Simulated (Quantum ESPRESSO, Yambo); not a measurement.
# Quasiparticle gap of WS2 (Tungstenite) in Yambo, part 3 of 3

How does a plane-wave GW calculation on WS2 (Tungstenite) run from the first input to the gap?

Quantum ESPRESSO 7.5 and Yambo 5.3.0; PBEsol and many-body steps on it, plane waves. Known limits of the many-body steps: not at the basis limit; no spin-orbit coupling.

So far. Step 3 (Bands along the symmetry lines): The gap is 0.978 eV, −0.154 eV from the run before at this level. Step 4 (Empty states on the mesh, 4×4×4 mesh, 133 bands): On this mesh the gap is 1.328 eV. The earlier step found 1.132 eV, so this mesh misses an edge.

## (6) Screening and self-energy, 4×4×4 mesh, 133 bands, screening to 163.3 eV

Now the one-shot GW correction: screening in the RPA, then the self-energy of the levels asked for.

This step: G0W0 on PBEsol, plane waves, norm-conserving pseudopotentials.

The input, gw1.in:

```
HF_and_locXC
gw0
dyson
ppa
em1d
rim_cut
RandQpts= 1000000
RandGvec= 1 RL
EXXRLvcs= 62 Ry
VXCRLvcs= 248 Ry
Chimod= "HARTREE"
% BndsRnXp
 1 | 133 |
%
NGsBlkXp= 12 Ry
% LongDrXp
 1 | 1 | 1 |
%
% GbndRnge
 1 | 133 |
%
DysSolver= "n"
ExtendOut
PPAPntXp= 27.21138 eV
% QPkrange
 13 | 13 | 12 | 15 |
 2 | 2 | 12 | 15 |
 1 | 1 | 12 | 15 |
%
```

The run is started by

```sh
> OMP_NUM_THREADS=1 mpirun -n 8 yambo -F gw1.in -J gw1 -C gw1 > gw1.log
```

The log of the run:

```text
 Yambo, version 5.3.0

 [02] CORE Variables Setup
 =========================

  [... cell, symmetries and grids as in the set-up ...]

  [02.05] Energies & Occupations
  ==============================

  [X] === General ===
  [X] Electronic Temperature                        :  0.000000  0.000000 [eV K]
  [X] Bosonic    Temperature                        :  0.000000  0.000000 [eV K]
  [X] Finite Temperature mode                       : no
  [X] El. density                                   :  0.48843E+24 [cm-3]
  [X] Fermi Level                                   :  11.65913 [eV]

  [X] === Gaps and Widths ===
  [X] Conduction Band Min                           :  1.328494 [eV]
  [X] Valence Band Max                              :  0.000000 [eV]
  [X] Filled Bands                                  :  13
  [X] Empty Bands                                   :   14  133
  [X] Direct Gap                                    :  2.286225 [eV]
  [X] Direct Gap localized at k                     :  13
  [X] Indirect Gap                                  :  1.328494 [eV]
  [X] Indirect Gap between kpts                     :  13   2
  [X] Last valence band width                       :  1.747311 [eV]
  [X] 1st conduction band width                     :  0.957731 [eV]

 [03] Transferred momenta grid and indexing
 ==========================================

 IBZ Q-points                                      :  13
 BZ  Q-points                                      :   64

 K/Q-points units:
 rlu = crystal or reduced units; cc = cartesian coordinates; iku = interal k-units

 Q [ 1]         [rlu]:  0.000000  0.000000  0.000000
 Q [ 2]         [rlu]: -0.56222E-16 -0.56222E-16  0.25000
 Q [ 3]         [rlu]:  0.33238E-16  0.33238E-16 -0.50000
 Q [ 4]         [rlu]: -0.13172E-15  0.25000      0.25000
 Q [ 5]         [rlu]:  0.17593E-15  0.25000      0.50000
 Q [ 6]         [rlu]:  0.68985E-16  0.25000     -0.25000
 Q [ 7]         [rlu]: -0.57439E-16 -0.50000     -0.50000
 Q [ 8]         [rlu]:  0.250000  0.250000  0.250000
 Q [ 9]         [rlu]:  0.250000  0.250000  0.500000
 Q [10]         [rlu]:  0.250000  0.250000 -0.250000
 Q [11]         [rlu]:  0.250000  0.500000  0.500000
 Q [12]         [rlu]:  0.250000  0.500000  0.750000
 Q [13]         [rlu]: -0.500000 -0.500000 -0.500000

 [04] Coloumb potential Random Integration (RIM)
 ===============================================

  [04.01] RIM initialization
  ==========================

  * Diagonal components only detected *

  8 x (sBL volume)        :  0.086314 [a.u.]
  sBZ random points       :  1000000
  Points outside the sBZ  :   7973991
  RL volume               :  0.690514 [a.u.]
  Integrated volume       :  0.692766 [a.u.]

  [04.02] RIM integrals
  =====================

  Gamma point sphere radius             :  0.080164 [a.u.]
  Points outside the sphere             :   807338
  [Int_sBZ(q=0) 1/q^2]*(Vol_sBZ)^(-1/3) =:  7.311716
                                 should be <:  7.795600

  Summary of Coulomb integrals for non-metallic bands |Q|[au] RIM/Bare

  Q [1] 0.100000E-4 0.937929 * Q [8] 0.134867 0.695428
  Q [13] 0.269734 0.898355 * Q [2] 0.307240 1.134037
  Q [4] 0.316953 1.112672 * Q [9] 0.353145 1.053700
  Q [11] 0.378022 1.033916 * Q [6] 0.526428 1.047368
  Q [5] 0.543429 1.038915 * Q [12] 0.591509 1.024150
  Q [10] 0.609527 1.035358 * Q [3] 0.614480 1.033907
  Q [7] 0.633907 1.028584

 [05] Dipoles
 ============

  [05.01] Setup: observables and procedures
  =========================================

  [WARNING] [x,Vnl] slows the Dipoles computation. To neglect it rename the ns.kb_pp file

 [06] Dynamic Dielectric Matrix (PPA)
 ====================================

 [SLK-Inversion]  Pools        :  2
 [SLK-Inversion]  BLACS grid   :  2  2

 [WR./gw1//ndb.pp]---------------------------------------------------------------
  Brillouin Zone Q/K grids (IBZ/BZ)                :   13   64   13   64
  RL vectors                                       :   4059 [WF]
  Coulomb cutoff potential                         : none
  Electronic Temperature                           :  0.000000 [K]
  Bosonic    Temperature                           :  0.000000 [K]
  PPA    diel. fun.  energies                      : Perdew, Burke & Ernzerhof SOL(X)+Perdew, Burke & Ernzerhof SOL(C)
  wavefunctions                                    : Perdew, Burke & Ernzerhof SOL(X)+Perdew, Burke & Ernzerhof SOL(C)
  Global Gauge                                     : length
  X matrix size                                    :  271
  X band range                                     :    1  133
  X e/h energy range                               : -1.000000 -1.000000 [eV]
  X Time ordering                                  : R
  X Hxc Kernel                                     : HARTREE
  X Drude frequency                                :  0.000000  0.000000
  X poles                                          :  100.0000 [o/o]
  RL vectors in the sum                            :   4059
  [r,Vnl] included                                 : yes
  Field direction                                  :  0.577350E-5  0.577350E-5  0.577350E-5
  BZ energy Double Grid                            : no
  BZ energy DbGd points                            : 0
  BZ Q point size factor                           : -1.000000
  X Optical Averaged directions                    : none

 [07] Local Exchange-Correlation + Non-Local Fock
 ================================================

 [VXC] Plane waves :  23591
 [EXS] Plane waves :  2975

 QP @ state[ 1 ] K range:  1  2
 QP @ state[ 1 ] b range:  12  15
 QP @ state[ 2 ] K range:  13  13
 QP @ state[ 2 ] b range:  12  15

 [xc] Functional : Perdew, Burke & Ernzerhof SOL(X)+Perdew, Burke & Ernzerhof SOL(C)
 [xc] LIBXC used to calculate xc functional
  PP Number of Atomic Species                      :  2
  NLCC RL compoments                               :  23591
  PP Number of Atomic Species                      :  2
  NLCC RL compoments                               :  23591

 [xc] E_xc :  -12.11914 [Ha]
      E_xc :  -24.23828 [Ry]

  Local XC kind (lXC) : Perdew, Burke & Ernzerhof SOL(X)+Perdew, Burke & Ernzerhof SOL(C)
  Non-Local XC kind (nlXC) : Hartree-Fock

  Corrections @ K [1] :  [eV]
 <12|nlXC|12> = -16.32478 -0.15571E-16 <12|lXC|12> = -13.62196 -0.62742E-20
 <13|nlXC|13> = -15.32830 -0.48125E-17 <13|lXC|13> = -14.44610 -0.94391E-16
 <14|nlXC|14> = -10.47783 -0.36363E-17 <14|lXC|14> = -15.04551  0.18882E-15
 <15|nlXC|15> = -10.47783 -0.37671E-18 <15|lXC|15> = -15.04551 -0.21127E-31

  Corrections @ K [2] :  [eV]
 <12|nlXC|12> = -16.27256 -0.14641E-16 <12|lXC|12> = -13.66537 -0.28323E-15
 <13|nlXC|13> = -16.09274  0.13992E-16 <13|lXC|13> = -14.76778 -0.76712E-16
 <14|nlXC|14> = -10.19420 -0.88121E-18 <14|lXC|14> = -14.45499  0.18882E-15
 <15|nlXC|15> = -11.14126  0.17260E-17 <15|lXC|15> = -15.66119  0.28323E-15

  Corrections @ K [13] :  [eV]
 <12|nlXC|12> = -17.33659 -0.10981E-16 <12|lXC|12> = -15.46225 -0.18882E-15
 <13|nlXC|13> = -16.01141 -0.27853E-16 <13|lXC|13> = -15.56243 -0.27157E-20
 <14|nlXC|14> = -10.48927 -0.29046E-17 <14|lXC|14> = -15.04504  0.36917E-32
 <15|nlXC|15> = -10.48927 -0.46030E-18 <15|lXC|15> = -15.04504 -0.94408E-16

  [07.01] Hartree-Fock occupations report
  =======================================

  [Hartree-Fock] === General ===
  [Hartree-Fock] Electronic Temperature             :  0.000000  0.000000 [eV K]
  [Hartree-Fock] Bosonic    Temperature             :  0.000000  0.000000 [eV K]
  [Hartree-Fock] Finite Temperature mode            : no
  [Hartree-Fock] El. density                        :  0.48843E+24 [cm-3]
  [Hartree-Fock] Fermi Level                        :  11.65913 [eV]

  [Hartree-Fock] === Gaps and Widths ===
  [Hartree-Fock] Conduction Band Min                :  1.420736 [eV]
  [Hartree-Fock] Valence Band Max                   : -0.331549 [eV]
  [Hartree-Fock] Filled Bands                       :  13
  [Hartree-Fock] Empty Bands                        :   14  133
  [Hartree-Fock] Direct Gap                         :  2.564809 [eV]
  [Hartree-Fock] Direct Gap localized at k          :   8
  [Hartree-Fock] Indirect Gap                       :  1.752285 [eV]
  [Hartree-Fock] Indirect Gap between kpts          :   8   6
  [Hartree-Fock] Last valence band width            :  2.647951 [eV]
  [Hartree-Fock] 1st conduction band width          :  5.421253 [eV]

 [08] Dyson equation: Newton solver
 ==================================

  [08.01] G0W0 (W PPA)
  ====================

  [  GW  ] Bands range     :    1  133
  [GW/PPA] G damping       :  0.100000 [eV]

  QP @ state[ 1 ] K range:  1  2
  QP @ state[ 1 ] b range:  12  15
  QP @ state[ 2 ] K range:  13  13
  QP @ state[ 2 ] b range:  12  15

   Sc/G bands                                       :    1  133
   Sc/G damping                                     :  0.100000 ev
   Sc bands terminator                              : no
   Sx RL components                                 :  2975

   QP @ state[ 1 ] K range                          :  1  2
   QP @ state[ 1 ] b range                          :  12  15
   QP @ state[ 2 ] K range                          :  13  13
   QP @ state[ 2 ] b range                          :  12  15
   GF energies kind                                 : Perdew, Burke & Ernzerhof SOL(X)+Perdew, Burke & Ernzerhof SOL(C)
   GF WF`s kind                                     : Perdew, Burke & Ernzerhof SOL(X)+Perdew, Burke & Ernzerhof SOL(C)
   Xs energies kind                                 : Perdew, Burke & Ernzerhof SOL(X)+Perdew, Burke & Ernzerhof SOL(C)
   Xs WF`s kind                                     : Perdew, Burke & Ernzerhof SOL(X)+Perdew, Burke & Ernzerhof SOL(C)

 [11] Game Over & Game summary
```

This step gave:

- G0W0 gap on the points computed: 1.841 eV
- starting gap on the mesh: 1.328 eV
- k of the valence top: -0.5, -0.5, -0.5
- k of the conduction bottom: 0, 0, 0.25
- least direct G0W0 gap on the computed points: 2.820 eV
- Z at the valence top: 0.7894
- Z at the conduction bottom: 0.7970

The gap on the mesh goes from 1.33 eV to 1.84 eV, a correction of +0.51 eV. The start differs from the 1.13 eV found before because the two sample other k points.

Limits: finite bands, cutoff and mesh; no spin-orbit coupling. v1 is the top filled band, c1 the lowest empty one. The levels before and after the correction (eV, zero at the valence-band top of each column):

```csv
,conduction bottom,valence top
Kohn-Sham,1.33,0.00
G0W0,1.84,0.00
```

```csv
,level,energy (eV)
Kohn-Sham,(0 0 0.25) v2,-1.905
Kohn-Sham,(0 0 0.25) v1,-1.655
Kohn-Sham,(0 0 0.25) c1,1.328
Kohn-Sham,(0 0 0.25) c2,2.011
Kohn-Sham,(-0.5 -0.5 -0.5) v2,-2.290
Kohn-Sham,(-0.5 -0.5 -0.5) v1,0.000
Kohn-Sham,(-0.5 -0.5 -0.5) c1-c2,2.286
G0W0,(0 0 0.25) v2,-2.439
G0W0,(0 0 0.25) v1,-1.732
G0W0,(0 0 0.25) c1,1.841
G0W0,(0 0 0.25) c2,2.586
G0W0,(-0.5 -0.5 -0.5) v2,-2.490
G0W0,(-0.5 -0.5 -0.5) v1,0.000
G0W0,(-0.5 -0.5 -0.5) c1-c2,2.820
```

## (7) Where the time went

Times are wall times on the hardware named with each run, good to a factor of about two.

```csv
step,time,memory (GiB)
ground state,26 s,0.82
bands along the symmetry lines,8.1 s,0.53
empty states on the mesh,16 s,0.53
```

## (8) Results

* PBEsol gap: 0.98 eV, indirect
* G0W0 gap on the mesh: 1.84 eV
* G0W0 gap over the zone (rigid shift): 1.49 eV
* GW settings: 4×4×4 mesh, 133 bands, screening to 163.3 eV, Godby-Needs plasmon pole
* known limits: not at the basis limit; no spin-orbit coupling

What this shows: G0W0 moves the gap on the mesh from 1.33 eV to 1.84 eV (+0.51 eV), with Z of 0.79 and 0.80 at the edges. The mesh misses the band edges by 0.35 eV in all; a rigid shift gives 1.49 eV for the zone. Only 3 of the mesh's irreducible points were corrected, so a valley elsewhere could overtake. The dearest step here is «screening and self-energy». Bands and cutoff are finite, so the gap is not at the basis limit. The miss can reach some tenths of an eV and take either sign; the mesh is an error of its own. In the G0W0 run levels were corrected at 3 k points alone, so a gap called «on the mesh» is the least over those, and an edge elsewhere would be missed. A denser mesh or path gives a starting gap of 0.98 eV: the GW mesh misses a band edge, so its gaps are not the fundamental one. The many-body steps are scalar-relativistic: spin-orbit coupling is not in them.

[Paths, hosts, dates, memory and timing lines, banners, echoed tables and standing remarks are left out of the program output.]

[Logs are printed without paths, hosts, clocks, repeated set-up lines and the standing remarks that a program may print on its own settings, such as how far it seeks lower states.]

[Runs of the session that timed out or met a known fault of the program may be left out.]

[Hosts, paths, dates, database ids (printed as entryN), source tags and the programs' standing remarks are cut or masked in the printed files.]
